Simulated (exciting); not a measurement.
# Electron–core-hole interaction in the O K spectrum of ScCuO2, part 2 of 3

Wanted: the near-edge spectrum and the bound core excitons at the O K edge of ScCuO2.

exciting sodium; X-ray absorption, core-level Bethe-Salpeter equation, exchange and statically screened direct term, Tamm-Dancoff, all-electron LAPW+lo LDA.

So far. Step 3 (A richer basis for the empty states): Against the first ground state the total energy moves by -11 meV an atom and the gap by -0.01 eV.

## (4) Screening, kernels and BSE for O atom 5

The absorber has 1 Cu at 1.83 Å and 3 Sc at 2.12 Å (distorted tetrahedral, site symmetry 3m).

Input file input.xml:

```
<input>
  <title>ScCuO2</title>
  <structure speciespath="." autormt="false" epslat="1.0e-5">
    <crystal>
      <basevect>6.0747135991 0.0000000000 0.0000000000</basevect>
      <basevect>-3.0373567996 5.2608562975 0.0000000000</basevect>
      <basevect>0.0000000000 0.0000000000 21.5158547332</basevect>
    </crystal>
    <species speciesfile="Cu.xml" rmt="1.945">
      <atom coord="0.6666666667 0.3333333333 0.7500000000"/>
      <atom coord="0.3333333333 0.6666666667 0.2500000000"/>
    </species>
    <species speciesfile="Sc.xml" rmt="2.044">
      <atom coord="0.0000000000 0.0000000000 0.0000000000"/>
      <atom coord="0.0000000000 0.0000000000 0.5000000000"/>
    </species>
    <species speciesfile="O.xml" rmt="1.410">
      <atom coord="0.6666666667 0.3333333333 0.9107200000"/>
      <atom coord="0.3333333333 0.6666666667 0.4107200000"/>
      <atom coord="0.6666666667 0.3333333333 0.5892800000"/>
      <atom coord="0.3333333333 0.6666666667 0.0892800000"/>
    </species>
  </structure>
  <groundstate do="skip" xctype="LDA_PW" ngridk="6 6 1" rgkmax="6.5" gmaxvr="14" nempty="8" swidth="0.001" maxscl="100" epsengy="1e-5"/>
  <xs xstype="BSE" ngridk="5 5 1" ngridq="5 5 1" vkloff="0.097 0.273 0.493" rgkmax="6.5" nempty="49" gqmax="3" lmaxapwwf="5" lmaxemat="2" broad="0.01654" tevout="true">
    <energywindow intv="18.072 19.689" points="439"/>
    <screening screentype="full" nempty="75"/>
    <BSE xas="true" xasspecies="3" xasatom="1" xasedge="K" bsetype="singlet" nstlxas="1 45"/>
    <qpointset>
      <qpoint>0 0 0</qpoint>
    </qpointset>
    <plan>
      <doonly task="xsgeneigvec"/>
      <doonly task="writepmatxs"/>
      <doonly task="scrgeneigvec"/>
      <doonly task="scrwritepmat"/>
      <doonly task="screen"/>
      <doonly task="scrcoulint"/>
      <doonly task="exccoulint"/>
    </plan>
  </xs>
</input>
```

Input file input.xml for the last start (plan only):

```
  <plan>
    <doonly task="bse"/>
  </plan>
```

Launch:

```
$ OMP_NUM_THREADS=1 mpirun -n 2 exciting
$ OMP_NUM_THREADS=2 exciting
```

Numbers of over 12 decimals in the logs are rounded to 6 here.

The program printed:

```text
| EXCITING SODIUM started for task xsgeneigvec ( 301)                          =
One-shot GS runs for BSE calculations
One-shot GS runs for k+qmt/2 grids
Info(xsgeneigvec): Generating eigenvectors for Q-point      1
Info(xsgeneigvec): Generation of eigenvectors finished
| EXCITING SODIUM started for task writepmatxs ( 320)                          =
Info(writepmatxs): Momentum matrix elements finished
| EXCITING SODIUM started for task scrgeneigvec ( 401)                         =
One-shot GS runs for BSE calculations
One-shot GS runs for k+qmt/2 grids
Info(xsgeneigvec): Generating eigenvectors for Q-point      1
Using screening GS parameters.
Info(xsgeneigvec): Generation of eigenvectors finished
| EXCITING SODIUM started for task scrwritepmat ( 420)                         =
Info(writepmatxs): Momentum matrix elements finished
Info(scrwritepmat): Momentum matrix elements for screening finished
| EXCITING SODIUM started for task screen ( 430)                               =
Info(screenlauncher): Calculating screening for unshifted q-grid.
Info(screenlauncher): Number of q points:       5
Info(screenlauncher): lowest (partially)  unoccupied state:     41
Info(screenlauncher): highest (partially) occupied state  :     40
Info(screenlauncher): number of occupied states considered:   40
Info(screenlauncher): number of unoccupied states considered:   76
Info(screenlauncher): Starting loop over q-points
Info(screenlauncher): Screening for unshifted q-grid finished
Info(screenlauncher): Screening finished
| EXCITING SODIUM started for task scrcoulint ( 440)                           =
Info(scrcoulintlauncher): Setting up screened Coulomb interaction matrix W.
Info(scrcoulintlauncher): Using momentum transfer vectors from list :   1 to  1
Info(scrcoulintlauncher): Calculating screened Coulomb interaction matrix W
Info(scrcoulintlauncher): Momentum transfer list index: iqmt=  1
Info(scrcoulintlauncher): Momentum transfer: vqmtl=   0.000   0.000   0.000
Info(scrcoulintlauncher): Calculating RR block of W
Info(scrcoulint): Inspecting occupations...
Info(setranges_modxs): Number of non-reduced k-points:       25
Info(setranges_modxs): Number of states considered:       90
Info(setranges_modxs): Number of (partially) occupied states:        2
Info(setranges_modxs): Highest (partially) occupied states:       40
Info(setranges_modxs): Number of (partially) unoccupied states:       50
Info(setranges_modxs): Lowest (partially) unoccupied states:       41
Info(scrcoulint): Selecting transitions...
Info(select_transitions): Inspecting transitions in the  band interval:
  lowest occupied state:   1
  highest occupied state:   2
  lowest unoccupied state:  41
  highest unoccupied state:  85
  Opening gap with a scissor of:      0.000/H      0.000/eV
Info(select_transitions): Number of participating transitions:    2250
Info(scrcoulint): Size of file SCCLI will be about     0.039227 GB
Info(scrcoulint): Using q-grid
Info(scrcoulint): Number of reduced q-points:      5
Info(scrcoulint): Number of non-reduced q-points:     25
Info(scrcoulint): Calculating W(G1,G2,qr) fourier coefficients
Info(scrcoulint): Calculating W matrix elements
Info(scrcoulintlauncher): Screened coulomb interaction finished for iqmt=   1
| EXCITING SODIUM started for task exccoulint ( 441)                           =
Info(exccoulintlauncher): Setting up exchange interaction matrix V.
Info(exccoulintlauncher): Using momentum transfer vectors from list :   1 to  1
Info(exccoulintlauncher):Calculating exchange interaction matrix V
Info(exccoulintlauncher): Momentum transfer list index: iqmt=  1
Info(exccoulintlauncher): Momentum transfer: vqmtl=   0.000   0.000   0.000
Info(exccoulintlauncher): Calculating RR block of V
Info(exccoulint): Inspecting occupations...
Info(setranges_modxs): Number of non-reduced k-points:       25
Info(setranges_modxs): Number of states considered:       90
Info(setranges_modxs): Number of (partially) occupied states:        2
Info(setranges_modxs): Highest (partially) occupied states:       40
Info(setranges_modxs): Number of (partially) unoccupied states:       50
Info(setranges_modxs): Lowest (partially) unoccupied states:       41
Info(exccoulint): Selecting transitions...
Info(select_transitions): Inspecting transitions in the  band interval:
  lowest occupied state:   1
  highest occupied state:   2
  lowest unoccupied state:  41
  highest unoccupied state:  85
  Opening gap with a scissor of:      0.000/H      0.000/eV
Info(select_transitions): Number of participating transitions:    2250
Info(exccoulint): Size of file EXCLI will be about     0.039227 GB
Info(exccoulint): Generating plane wave matrix elements for momentum transfer iqmt=   1
  Timing (in seconds)	   :     712.588
Info(exccoulint): Generating V matrix elements
Info(exccoulint): Zeroing Coulomb potential at G+qmt index:  1
Info(exccoulintlauncher): Exchange interaction finished for iqmt=   1
| EXCITING SODIUM started for task bse ( 445)                                  =
Info(bselauncher): Init time:    1.272999
Info(bselauncher): Setting up and diagonalizing BSE Hamiltonian.
Info(bselauncher): Using momentum transfer vectors from list :   1 to  1
Info(bselauncher): Distributing qmt-points over   1 processes.
Info(bselauncher): BSE type: singlet
Info(bselauncher): Momentum transfer list index: iqmt=  1
Info(bselauncher): Momentum transfer: vqmtl=   0.000   0.000   0.000
Info(bse): Inspecting occupations...
Info(setranges_modxs): Number of non-reduced k-points:       25
Info(setranges_modxs): Number of states considered:       90
Info(setranges_modxs): Number of (partially) occupied states:        2
Info(setranges_modxs): Highest (partially) occupied states:       40
Info(setranges_modxs): Number of (partially) unoccupied states:       50
Info(setranges_modxs): Lowest (partially) unoccupied states:       41
Info(select_transitions): Inspecting transitions in the  band interval:
  lowest occupied state:   1
  highest occupied state:   2
  lowest unoccupied state:  41
  highest unoccupied state:  85
  Opening gap with a scissor of:      0.000/H      0.000/eV
Info(select_transitions): Number of participating transitions:    2250
Info(bse): Selecting transitions...
Info(bse):bsegap (eV):   504.038724
Info(bse): Assembling BSE matrix
  RR/RA blocks of global BSE-Hamiltonian:
  Size of the Hamiltonian:    2250
  Number of k-points:      25
  Distributing matrix to   1 processes
  Local matrix shape   2250 x  2250
Info(bse): max local RAM needed for BSE matrices ~     0.075437 GB
Info(setup_bse_block): Setting up RR part of hamiltonian
Info(setup_bse_block): Singlet spin state
Info(bse): Diagonalizing RR Hamiltonian (TDA)
Info(bse): Invoking Lapack routine ZHEEVR
      2250 eigen solutions found in the interval:
         i1=       1 i2=    2250
Info(bse): Writing excition energies and oscillator strengths to text file.
Info(makespectrum_dist): Making spectrum using formula for coupling with time reversed AR basis.
Info(makespectrum_dist): Using formalism for vanishing momentum transfer.
Info(writederived): Writing quantities derived from the macroscopic dielectric function.
Info(bselauncher): Spectrum finished for iqmt=  1
Info(bselauncher): All done for BSE type singlet
```

Wall time 26 min (2 MPI ranks of Arm Neoverse V1, shared host).

Wall time by task: xsgeneigvec 50 s, writepmatxs 12 s, scrgeneigvec 51 s, scrwritepmat 11 s, screen 4.8 min, scrcoulint 7.3 min, exccoulint 12 min, bse 12 s.

The O K spectrum of O atom 5 (energy from the Kohn–Sham onset, core level to the lowest empty state found on the meshes used, 503.77 eV; the ground-state mesh sets it, and the shifted mesh has its lowest transition 0.27 eV above it; Im ε scaled to the maximum of the singlet run; cut below the end of the band set):

```tsv
E (eV)	isotropic	ε ⊥ c	ε ∥ c
-4.5	0.02	0.02	0.03
-4.0	0.03	0.02	0.04
-3.5	0.04	0.03	0.05
-3.0	0.05	0.04	0.06
-2.5	0.07	0.05	0.10
-2.0	0.11	0.08	0.16
-1.5	0.20	0.14	0.33
-1.0	0.50	0.29	0.90
-0.5	0.98	0.76	1.41
0.0	0.78	0.81	0.72
0.5	0.57	0.61	0.49
1.0	0.38	0.40	0.33
1.5	0.34	0.36	0.30
2.0	0.46	0.49	0.42
2.5	0.69	0.78	0.50
3.0	0.44	0.45	0.42
3.5	0.34	0.31	0.39
4.0	0.28	0.23	0.37
4.5	0.26	0.23	0.32
5.0	0.26	0.25	0.28
5.5	0.27	0.26	0.31
6.0	0.27	0.26	0.31
6.5	0.35	0.34	0.36
7.0	0.37	0.36	0.37
7.5	0.36	0.37	0.35
8.0	0.35	0.38	0.30
8.5	0.34	0.37	0.26
9.0	0.28	0.31	0.23
9.5	0.22	0.22	0.20
10.0	0.23	0.23	0.23
10.5	0.28	0.26	0.32
11.0	0.23	0.19	0.31
11.5	0.25	0.23	0.31
12.0	0.22	0.18	0.29
12.5	0.19	0.12	0.32
13.0	0.17	0.10	0.31
13.5	0.13	0.09	0.20
14.0	0.11	0.09	0.16
14.5	0.17	0.14	0.22
15.0	0.25	0.27	0.20
15.5	0.23	0.24	0.22
16.0	0.20	0.17	0.27
16.5	0.19	0.15	0.27
17.0	0.18	0.14	0.26
17.5	0.14	0.12	0.20
18.0	0.12	0.10	0.15
18.5	0.11	0.11	0.12
19.0	0.10	0.10	0.09
19.5	0.09	0.09	0.08
20.0	0.08	0.09	0.06
```

Maxima (height): -0.4 eV (1.00), 2.4 eV (0.70), 7.2 eV (0.37), 10.4 eV (0.29), 11.5 eV (0.26) and 15.2 eV (0.26).

The Hamiltonian has 2250 rows. The lowest groups of eigenvalues and the brightest ones, on the scale above (the program counts from the shifted mesh's onset, 0.27 eV higher). Core spinors bring spin-forbidden partners, so dark means forbidden by spin or by symmetry, and the shifted mesh splits states that symmetry would keep together:

```tsv
energy (eV)	states within 10 meV	relative strength
-0.678	1	dark
-0.631	1	1.00
-0.473	2	0.038
-0.463	2	0.042
-0.394	2	0.026
-0.319	1	dark
-0.303	2	0.51
-0.281	1	0.53
0.529	2	0.12
2.330	1	0.25
2.475	2	0.47
2.494	1	0.47
```

## (5) Independent particles

Changes to input.xml since step 4:

```diff
@@ -27,3 +27,3 @@
     <screening screentype="full" nempty="75"/>
-    <BSE xas="true" xasspecies="3" xasatom="1" xasedge="K" bsetype="singlet" nstlxas="1 45"/>
+    <BSE xas="true" xasspecies="3" xasatom="1" xasedge="K" bsetype="IP" nstlxas="1 45"/>
     <qpointset>
@@ -32,9 +32,3 @@
     <plan>
-      <doonly task="xsgeneigvec"/>
-      <doonly task="writepmatxs"/>
-      <doonly task="scrgeneigvec"/>
-      <doonly task="scrwritepmat"/>
-      <doonly task="screen"/>
-      <doonly task="scrcoulint"/>
-      <doonly task="exccoulint"/>
+      <doonly task="bse"/>
     </plan>
```

Launch:

```
$ OMP_NUM_THREADS=2 exciting
```

The program printed:

```text
| EXCITING SODIUM started for task bse ( 445)                                  =
Info(bselauncher): Init time:    1.263242
Info(bselauncher): Setting up and diagonalizing BSE Hamiltonian.
Info(bselauncher): Using momentum transfer vectors from list :   1 to  1
Info(bselauncher): Distributing qmt-points over   1 processes.
Info(bselauncher): BSE type: IP
Info(bselauncher): Momentum transfer list index: iqmt=  1
Info(bselauncher): Momentum transfer: vqmtl=   0.000   0.000   0.000
Info(bse): Inspecting occupations...
Info(setranges_modxs): Number of non-reduced k-points:       25
[...]
highest unoccupied state:  85
  Opening gap with a scissor of:      0.000/H      0.000/eV
Info(select_transitions): Number of participating transitions:    2250
Info(bse): Selecting transitions...
Info(bse):bsegap (eV):   504.038724
Info(bse): IP requested, nothing much to do
Info(bse): Writing excition energies and oscillator strengths to text file.
Info(makespectrum_dist): Making spectrum using formula for coupling with time reversed AR basis.
Info(makespectrum_dist): Using formalism for vanishing momentum transfer.
Info(writederived): Writing quantities derived from the macroscopic dielectric function.
Info(bselauncher): Spectrum finished for iqmt=  1
Info(bselauncher): All done for BSE type IP
```

Wall time 3 s (2 threads).

Maxima (height): 1.6 eV (0.56), 4.1 eV (0.60), 9.4 eV (0.42), 11.0 eV (0.34) and 12.4 eV (0.35); 3 lower ones aren't listed. Against the singlet run the r.m.s. difference is 66 %. Moving the earlier curve by +1.8 eV leaves 32 %. The highest maximum lies at 4.1 eV (0.60), against -0.4 eV (1.00).

## (6) Exchange alone

Changes to input.xml since step 5:

```diff
@@ -27,3 +27,3 @@
     <screening screentype="full" nempty="75"/>
-    <BSE xas="true" xasspecies="3" xasatom="1" xasedge="K" bsetype="IP" nstlxas="1 45"/>
+    <BSE xas="true" xasspecies="3" xasatom="1" xasedge="K" bsetype="RPA" nstlxas="1 45"/>
     <qpointset>
```

Launch:

```
$ OMP_NUM_THREADS=2 exciting
```

The program printed:

```text
| EXCITING SODIUM started for task bse ( 445)                                  =
Info(bselauncher): Init time:    1.261522
Info(bselauncher): Setting up and diagonalizing BSE Hamiltonian.
Info(bselauncher): Using momentum transfer vectors from list :   1 to  1
Info(bselauncher): Distributing qmt-points over   1 processes.
Info(bselauncher): BSE type: RPA
Info(bselauncher): Momentum transfer list index: iqmt=  1
Info(bselauncher): Momentum transfer: vqmtl=   0.000   0.000   0.000
Info(bse): Inspecting occupations...
Info(setranges_modxs): Number of non-reduced k-points:       25
[...]
Info(setup_bse_block): Setting up RR part of hamiltonian
Info(setup_bse_block): Using RPA approximation
Info(bse): Diagonalizing RR Hamiltonian (TDA)
Info(bse): Invoking Lapack routine ZHEEVR
      2250 eigen solutions found in the interval:
         i1=       1 i2=    2250
Info(bse): Writing excition energies and oscillator strengths to text file.
Info(makespectrum_dist): Making spectrum using formula for coupling with time reversed AR basis.
Info(makespectrum_dist): Using formalism for vanishing momentum transfer.
Info(writederived): Writing quantities derived from the macroscopic dielectric function.
Info(bselauncher): Spectrum finished for iqmt=  1
Info(bselauncher): All done for BSE type RPA
```

It took 14 s on 2 threads.

Maxima (height): 1.6 eV (0.54), 4.2 eV (0.59), 9.5 eV (0.42), 11.0 eV (0.34) and 12.4 eV (0.36); 3 lower ones aren't listed. Against the independent-particle run the r.m.s. difference is 2 %.

## (7) A changed run

In this try the input is made faulty on purpose, to show what that does.

Changes to input.xml since step 6:

```diff
@@ -26,4 +26,4 @@
     <energywindow intv="18.072 19.689" points="439"/>
-    <screening screentype="full" nempty="75"/>
-    <BSE xas="true" xasspecies="3" xasatom="1" xasedge="K" bsetype="RPA" nstlxas="1 45"/>
+    <screening screentype="full" nempty="3"/>
+    <BSE xas="true" xasspecies="3" xasatom="1" xasedge="K" bsetype="singlet" nstlxas="1 45"/>
     <qpointset>
@@ -32,3 +32,6 @@
     <plan>
-      <doonly task="bse"/>
+      <doonly task="scrgeneigvec"/>
+      <doonly task="scrwritepmat"/>
+      <doonly task="screen"/>
+      <doonly task="scrcoulint"/>
     </plan>
```

Input file input.xml for the last start (plan only):

```
  <plan>
    <doonly task="bse"/>
  </plan>
```

Launch:

```
$ OMP_NUM_THREADS=1 mpirun -n 2 exciting
$ OMP_NUM_THREADS=2 exciting
```

The program printed:

```text
| EXCITING SODIUM started for task scrgeneigvec ( 401)                         =
One-shot GS runs for BSE calculations
One-shot GS runs for k+qmt/2 grids
Info(xsgeneigvec): Generating eigenvectors for Q-point      1
Using screening GS parameters.
Info(xsgeneigvec): Generation of eigenvectors finished
| EXCITING SODIUM started for task scrwritepmat ( 420)                         =
Info(writepmatxs): Momentum matrix elements finished
Info(scrwritepmat): Momentum matrix elements for screening finished
| EXCITING SODIUM started for task screen ( 430)                               =
[...]
Info(setup_bse_block): Setting up RR part of hamiltonian
Info(setup_bse_block): Singlet spin state
Info(bse): Diagonalizing RR Hamiltonian (TDA)
Info(bse): Invoking Lapack routine ZHEEVR
      2250 eigen solutions found in the interval:
         i1=       1 i2=    2250
Info(bse): Writing excition energies and oscillator strengths to text file.
Info(makespectrum_dist): Making spectrum using formula for coupling with time reversed AR basis.
Info(makespectrum_dist): Using formalism for vanishing momentum transfer.
Info(writederived): Writing quantities derived from the macroscopic dielectric function.
Info(bselauncher): Spectrum finished for iqmt=  1
Info(bselauncher): All done for BSE type singlet
```

The job ended after 9.5 min (2 MPI ranks).

Wall time by task: scrgeneigvec 49 s, scrwritepmat 7.3 s, screen 54 s, scrcoulint 7.3 min, bse 13 s.

(Part 2 of 3 ends here.)

[Banner, clock and machine lines of the logs are left out without a mark of their own.]

[Logs are printed without paths, hosts, clocks, repeated set-up lines and the standing remarks that a program may print on its own settings, such as how far it seeks lower states.]

[Hosts, paths, dates, database ids (printed as entryN), source tags and the programs' standing remarks are cut or masked in the printed files.]
